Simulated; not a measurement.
# Ta_Sn in SnO2 (P4_2/mnm), charge −1, part 2 of 2

Wanted: the geometry of Ta_Sn at charge −1 in SnO2 (P4_2/mnm), and the states that it brings. We take a cell of 72 host atoms with 1 Sn taken out and 1 Ta put in.

Plane-wave PAW DFT, r2SCAN; relaxation and single points of a defect supercell at fixed charge in a uniform background.

So far: Set-up; Relaxation, r2SCAN.

### Step 2. Relaxation, r2SCAN (continued)

Level of this step: plane-wave PAW DFT, r2SCAN; relaxation of all atoms of a defect supercell at fixed charge in a uniform background; PAW set soft_1.

Relaxation path:

```csv
step,energy less that of the first step (eV),largest force component (eV/Å)
1,0.0000,2.7769
2,-1.7164,0.7429
3,-2.0407,0.0973
4,-2.0218,0.1830
5,-2.0446,0.0510
6,-2.0448,0.0038
```

Relaxation step 4 was tried and not accepted.

The atoms that moved most (Å, from the sites as typed, ahead of the random displacement, the mean shift of all atoms taken out):

```csv
atom,dx,dy,dz,length
O34,0.016,-0.013,-0.082,0.084
O28,0.013,-0.016,0.082,0.084
O51,-0.012,0.016,-0.082,0.084
O45,-0.016,0.012,0.082,0.084
O71,-0.043,-0.043,-0.003,0.061
O18,0.043,0.043,0.003,0.061
O12,0.016,0.016,0.021,0.031
O59,-0.016,-0.016,-0.021,0.031
```

The largest force component ends at 0.0038 eV/Å, within the tolerance of 0.02 eV/Å. The energy fell by 2.04 eV, counted from the randomly displaced start.

Neighbours of Ta68 at the end:

```csv
atom,distance (Å)
O34,1.990
O28,1.990
O51,1.990
O45,1.990
O18,1.998
O71,1.998
Sn56,3.208
Sn62,3.208
```

### Step 3. Single point

The relaxed structure is kept and the sampling changed to a 2×2×2 shifted mesh. This run also reports how far each state near the gap is spread.

The sampling is now a 2×2×2 shifted mesh.

qm1.point/input.yaml

```yaml
crystal:
  checkpoint: "../qm1.relax.run"
  host: checkpoint
total_charge: -1
basis:
  ecutwfc: 500
  xc_grid: 2
hamiltonian:
  xc: r2scan
  pseudopotentials: { kind: paw, paw: { folder: soft_1 } }
kpoints:
  mp_grid: { grid: [2, 2, 2], shift: [0.5, 0.5, 0.5] }
scf:
  occupations: { method: fermi_dirac, width: 0.01 }
  max_iter: 100
output:
  forces: true
  eigenvalues: true
  charged_corrections:
    epsilon: [4.6, 4.6, 4.91]
    static_epsilon: [13.48, 13.48, 10.42]
    defect_position: [0.5, 0.5, 0.666667]
  eigenstates: { localisation: true }
  populations: true
  band_densities: [{ bands: [v1, v1] }, { bands: [c1, c1] }]
  write_density: true
  write_potential: true
  volumetric_format: npy
checkpoint:
  read: "../qm1.relax.run"
  write: "../qm1.point.run"
  compress: false
  write_wavefunctions: false
  write_every: 100000
```

On the command line:

```sh
$ dft run input.yaml --threads 4 --pin off --max-ram 15073MiB --backend cpu --events-out ev --progress --plain --runs-dir out
```

Numbers of over 12 decimals in the logs are rounded to 6 here.

Log:

```text
[...]
Warning: at least one further symmetry operation maps every atom of the structure, as the run holds it, onto an atom to within 2.59e-5 (fractional), and is not used: no operation is sought that the atoms, as the run holds them, miss by more than 2.00e-5, [...]
crystal.checkpoint: the structure is that of <dir>, a `relax` run, at its step 6: its result, under r2scan at a charge of -1 e; 72 atoms read, 0 with a starting moment; crystal.structure_sha256 for this input is
[...]
Crystal: 72 atoms, lattice volume = 869.415 Å³
Basis set: ecut = 500 eV, 22119 PW (Γ), exchange–correlation on 144×144×144 points (8 copies of the dense FFT grid, shifted against one another)
Bands: 384, of which v1, the nominal top of the filled ones, is band 312 counted from 1 (311 counted from 0)
Symmetry: 1 space group operations
[...]
k-points: 4 of 8 (time reversal used)
[...]
SCF iter   7: F=-176128.493629 eV  HF=-176128.493629 eV  |F-HF|=3.67e-9  |Δ(HF+E_count)|=   3.03e-8  Δρ=1.50e-6  dr2=1.57e-8  dr2_τ=1.96e-9  ethr=1.60e-11  ⟨swp⟩=14.0  Hψ=10708  notcnv=0
SCF 1 converged in 7 iterations: F = -176128.493629 eV  dr2 = 1.57e-8
[...]
SCF converged after 7 iterations
Free energy (F): -176128.493629 eV
[...]
Internal energy: -176128.493629 eV  (E = F + TS)
E sigma→0 (E₀):  -176128.493629 eV
Fermi energy:    12.147533 eV
[...]
--- Forces (eV/Å), atoms counted from 1 ---
  atom   1  Sn     0.01461841     0.01482385     0.00450541
  atom   2  Sn    -0.00031114    -0.00021515     0.00889311
  [... 15 atoms left out ...]
  atom  18  O     -0.03960840    -0.03854741    -0.02772144
  [... 9 atoms left out ...]
  atom  28  O     -0.01183342     0.03050449     0.01638447
  [... 5 atoms left out ...]
  atom  34  O     -0.03080276     0.01110335    -0.01575779
  [... 10 atoms left out ...]
  atom  45  O      0.03014891    -0.01060113     0.01800427
  [... 5 atoms left out ...]
  atom  51  O      0.01047092    -0.03043410    -0.01788538
  [... 1 atom left out ...]
  atom  53  O      0.01803071     0.00201993     0.03519714
  [... 2 atoms left out ...]
  atom  56  Sn     0.00685863     0.00692663     0.00645634
  [... 5 atoms left out ...]
  atom  62  Sn    -0.00677554    -0.00621867    -0.00574720
  [... 5 atoms left out ...]
  atom  68  Ta     0.00039799     0.00025807    -0.00080910
  [... 2 atoms left out ...]
  atom  71  O      0.03901750     0.04025206     0.02746924
  [... 1 atom left out ...]
  max |Σ_I F_I| component: 1.21e-3 eV/Å
[...]
F Makov-Payne    = n/a  (the rows are of the electrons' constant alone; dft place-levels tells what screens the charge)
[...]
--- Band table (eV) ---
[...]
[... further k-points left out ...]
--- Löwdin populations: 72 sites ---
  site symbol       q [e]
     0     Sn     12.1991
     1     Sn     12.1924
  [... 15 atoms left out ...]
    17      O      6.8002
  [... 9 atoms left out ...]
    27      O      6.7922
  [... 5 atoms left out ...]
    33      O      6.7922
  [... 10 atoms left out ...]
    44      O      6.7923
  [... 5 atoms left out ...]
    50      O      6.7922
  [... 1 atom left out ...]
    52      O      6.8716
  [... 2 atoms left out ...]
    55     Sn     12.1992
  [... 5 atoms left out ...]
    61     Sn     12.1992
  [... 5 atoms left out ...]
    67     Ta     11.1731
  [... 2 atoms left out ...]
    70      O      6.8002
  [... 1 atom left out ...]
  spilling = 0.005002 (of n_electrons = 624.000000)
--- Band densities, each state counted as filled ---
  window                                       electrons  max residual (eV)  cut levels
  bands: [v1, v1]                               2.000000             1.4e-9           0
  bands: [c1, c1]                               2.000000             2.3e-4           0
```

The job ended after 2.7 min (4 threads of Arm Neoverse V2, shared host; peak memory 7.3 GiB).

Under r2SCAN at a 2×2×2 shifted mesh the largest force component on this structure is 0.05 eV/Å.

States next to the filling edge at the first k-point, on the run's own zero (eigenstates.tsv). The participation number counts the atoms that a state is spread over, of 72; bands count from 0.

```csv
spin,band,energy (eV),occupation,participation,largest share on,share
both,306,8.398,2.00,32.0,O17,0.06
both,307,8.462,2.00,31.5,O5,0.06
both,308,8.479,2.00,32.8,O29,0.05
both,309,8.488,2.00,44.5,O60,0.03
both,310,8.807,2.00,46.6,O9,0.03
both,311,11.894,2.00,68.9,Sn1,0.02
both,312,12.399,0.00,4.2,Ta68,0.47
both,313,13.285,0.00,5.5,Ta68,0.41
both,314,13.309,0.00,42.5,Ta68,0.08
both,315,13.544,0.00,44.7,Ta68,0.06
both,316,13.686,0.00,3.3,Ta68,0.54
```

Under r2SCAN at the first k-point of a 2×2×2 shifted mesh, the highest filled state is spread over 69 of 72 atoms, and the lowest empty one, 0.51 eV above it, is spread over 4 of 72 atoms.

Valence electrons by atom (Löwdin), nearest atoms first, with the excess over far atoms of the same element, which can also hold differences between inequivalent host sites (the log counts sites from 0):

```csv
atom,distance from the centre (Å),electrons,excess
Ta68,0.00,11.173,-
O51,1.99,6.792,-0.077
O45,1.99,6.792,-0.077
O34,1.99,6.792,-0.077
O28,1.99,6.792,-0.077
O18,1.99,6.800,-0.069
O71,2.00,6.800,-0.069
Sn56,3.21,12.199,0.006
```

Smooth density of the highest filled band in the ab plane at fractional z = 0.667, through the centre, with atoms of Sn and O and Ta within 0.45 Å of it.

Ten even steps from '_' (-0.36 × 1e-2 Å⁻³) to '@' (4.48 × 1e-2 Å⁻³), each cell a mean:
```
__........__________......____......__________......__
..::......________..................____________......
..........____..::--::..............______..----..__..
..........____..==##==..__......__________..++**::____
__________..____::--::..__________________..::--..____
______________________________________________________
______..::..______________________..::..______________
____..--**--..__............____..**@@::______________
..__..--++--..____................--++::________......
............______....::::............________........
........__________....::::..____....__________........
__........________..................__________......__
__........__________....__....::::....________......__
..........__________....__..::--::....________........
........________::::..........::......____..::--......
......________..**@@--..__............____..****::____
______________..--++::______________..____..----..____
__________________..__________________________________
______......______________________....________________
____..--++--..__________________..==++::____..________
..__..--++--..______..........__::++++::______........
............________....................______......::
........__________................____________........
__........________........____......__________......__
```
Columns run along a (9.5 Å), rows up along b (9.5 Å). Atoms in or near the plane, at fractional coordinates: Sn at (0.00, 0.00), O at (0.15, 0.15), O at (0.35, 0.35), Sn at (0.00, 0.50), O at (0.15, 0.65), O at (0.35, 0.85), Sn at (0.50, 0.00), O at (0.65, 0.15), O at (0.85, 0.35), Ta at (0.50, 0.50), O at (0.65, 0.65), O at (0.85, 0.85).

Smooth density of the lowest empty band in the ab plane at fractional z = 0.667, through the centre, with atoms of Sn and O and Ta within 0.45 Å of it.

Values in Å⁻³, 13 rows by 16 columns, each cell a mean:
```
0.00 0.00 0.00 0.00 0.00 0.00 0.00 0.00 0.00 0.00 0.00 0.00 0.00 0.00 0.00 0.00
0.00 0.00 0.00 0.00 0.00 0.01 0.00 0.00 0.00 0.00 0.00 0.00 0.00 0.00 0.00 0.00
0.00 0.00 0.00 0.00 0.00 0.00 0.00 0.00 0.00 0.00 0.00 0.00 0.00 0.00 0.00 0.00
0.00 0.00 0.01 0.00 0.00 0.00 0.00 0.00 0.00 0.00 0.00 0.00 0.00 0.00 0.00 0.00
0.00 0.00 0.01 0.00 0.00 0.01 0.05 0.08 0.02 0.00 0.00 0.00 0.00 0.00 0.00 0.00
0.00 0.00 0.00 0.00 0.00 0.03 0.22 0.50 0.05 0.00 0.00 0.00 0.00 0.00 0.00 0.00
0.00 0.00 0.00 0.00 0.00 0.01 0.08 0.12 0.19 0.25 0.04 0.00 0.00 0.00 0.00 0.00
0.00 0.00 0.00 0.00 0.00 0.00 0.00 0.01 0.29 0.27 0.05 0.01 0.00 0.00 0.00 0.00
0.00 0.00 0.00 0.00 0.00 0.00 0.00 0.00 0.03 0.03 0.01 0.00 0.00 0.01 0.00 0.00
0.00 0.00 0.00 0.00 0.00 0.00 0.00 0.00 0.00 0.00 0.00 0.00 0.00 0.00 0.00 0.00
0.00 0.00 0.00 0.00 0.00 0.00 0.00 0.00 0.00 0.00 0.01 0.01 0.00 0.00 0.00 0.00
0.00 0.00 0.00 0.00 0.00 0.00 0.00 0.00 0.00 0.00 0.00 0.00 0.00 0.00 0.00 0.00
0.00 0.00 0.00 0.00 0.00 0.00 0.00 0.00 0.00 0.00 0.00 0.00 0.00 0.00 0.00 0.00
```
Columns run along a (9.5 Å), rows up along b (9.5 Å). Atoms in or near the plane, at fractional coordinates: Sn at (0.00, 0.00), O at (0.15, 0.15), O at (0.35, 0.35), Sn at (0.00, 0.50), O at (0.15, 0.65), O at (0.35, 0.85), Sn at (0.50, 0.00), O at (0.65, 0.15), O at (0.85, 0.35), Ta at (0.50, 0.50), O at (0.65, 0.65), O at (0.85, 0.85).

Valence density in the ab plane at fractional z = 0.667, through the centre, with atoms of Sn and O and Ta within 0.45 Å of it. It is the smooth field of the valence electrons, not physical close to the nuclei.

Ten even steps from '_' (0 e/Å³) to '@' (11 e/Å³), each cell a mean:
```
##==..__________________--##**::__________________::**
....____________________......______________________..
________________::==::..__________________..----..____
________________--**==..__________________..++**::____
________________..--::____________________..::--..____
______________________________________________________
______....________________________....________________
____..--++::____________________::++--..______________
____..==**--____________________::**++..______________
______......____________________..::..________________
==::____________________::----..__________________..--
@@++..________________..------::__________________::##
##==..________________..--==--::__________________::**
....______________..____..::..______________________..
________________::==--..__________________..----..____
________________::**++..__________________..++**::____
________________..::::______________________::--..____
______________________________________________________
______....________________________....________________
____..--++--____________________::++==..______________
____..--**--____________________::++++..______________
______......____________________......________________
==::____________________::==--..__________________..--
@@++..________________..++@@%%--__________________::##
```
Columns run along a (9.5 Å), rows up along b (9.5 Å). Atoms in or near the plane, at fractional coordinates: Sn at (0.00, 0.00), O at (0.15, 0.15), O at (0.35, 0.35), Sn at (0.00, 0.50), O at (0.15, 0.65), O at (0.35, 0.85), Sn at (0.50, 0.00), O at (0.65, 0.15), O at (0.85, 0.35), Ta at (0.50, 0.50), O at (0.65, 0.65), O at (0.85, 0.85).

### Step 4. What came out

* charge: −1
* total moment: none, the run has no spin polarisation
* energy gained in the first finished relaxation of this state as set up: 2.04 eV, from the randomly displaced start
* largest displacement from the ideal sites: 0.08 Å
* neighbours of Ta68: O 1.99, O 1.99, O 1.99, O 1.99, O 2.00, O 2.00 Å
* move of Ta68 off its site: 0.00 Å
* highest filled state at the first k-point: spread over 69 of 72 atoms
* lowest empty state at the first k-point: 0.51 eV above it, spread over 4 of 72 atoms

What this shows: At charge −1 the cell relaxes by 2.04 eV from its start (a figure that depends in part on that start) in its first finished relaxation; after the last one (r2SCAN) atoms stand up to 0.08 Å from the ideal sites; at the first k-point the highest filled state is spread over 69 of 72 atoms and the lowest empty one lies 0.51 eV above it. The energy fell by 2.045 eV from the randomly displaced start; against the sites as typed, O34 ends farthest off, by 0.08 Å, once the mean shift is taken out. Limits: r2SCAN makes the gap too small and tends to spread out bound carriers; spin–orbit coupling, which can matter with heavy atoms, is left out.

[Logs are printed without paths, hosts, clocks, repeated set-up lines and the standing remarks that a program may print on its own settings, such as how far it seeks lower states.]

[Hosts, paths, dates, database ids (printed as entryN), source tags and the programs' standing remarks are cut or masked in the printed files.]

[A defect's name tells the site on which it was built; relaxed atoms can leave that site.]

[For some hosts the program warned that the k-mesh of the response run may be too coarse for force constants and the static dielectric constant; such warnings are not shown here.]
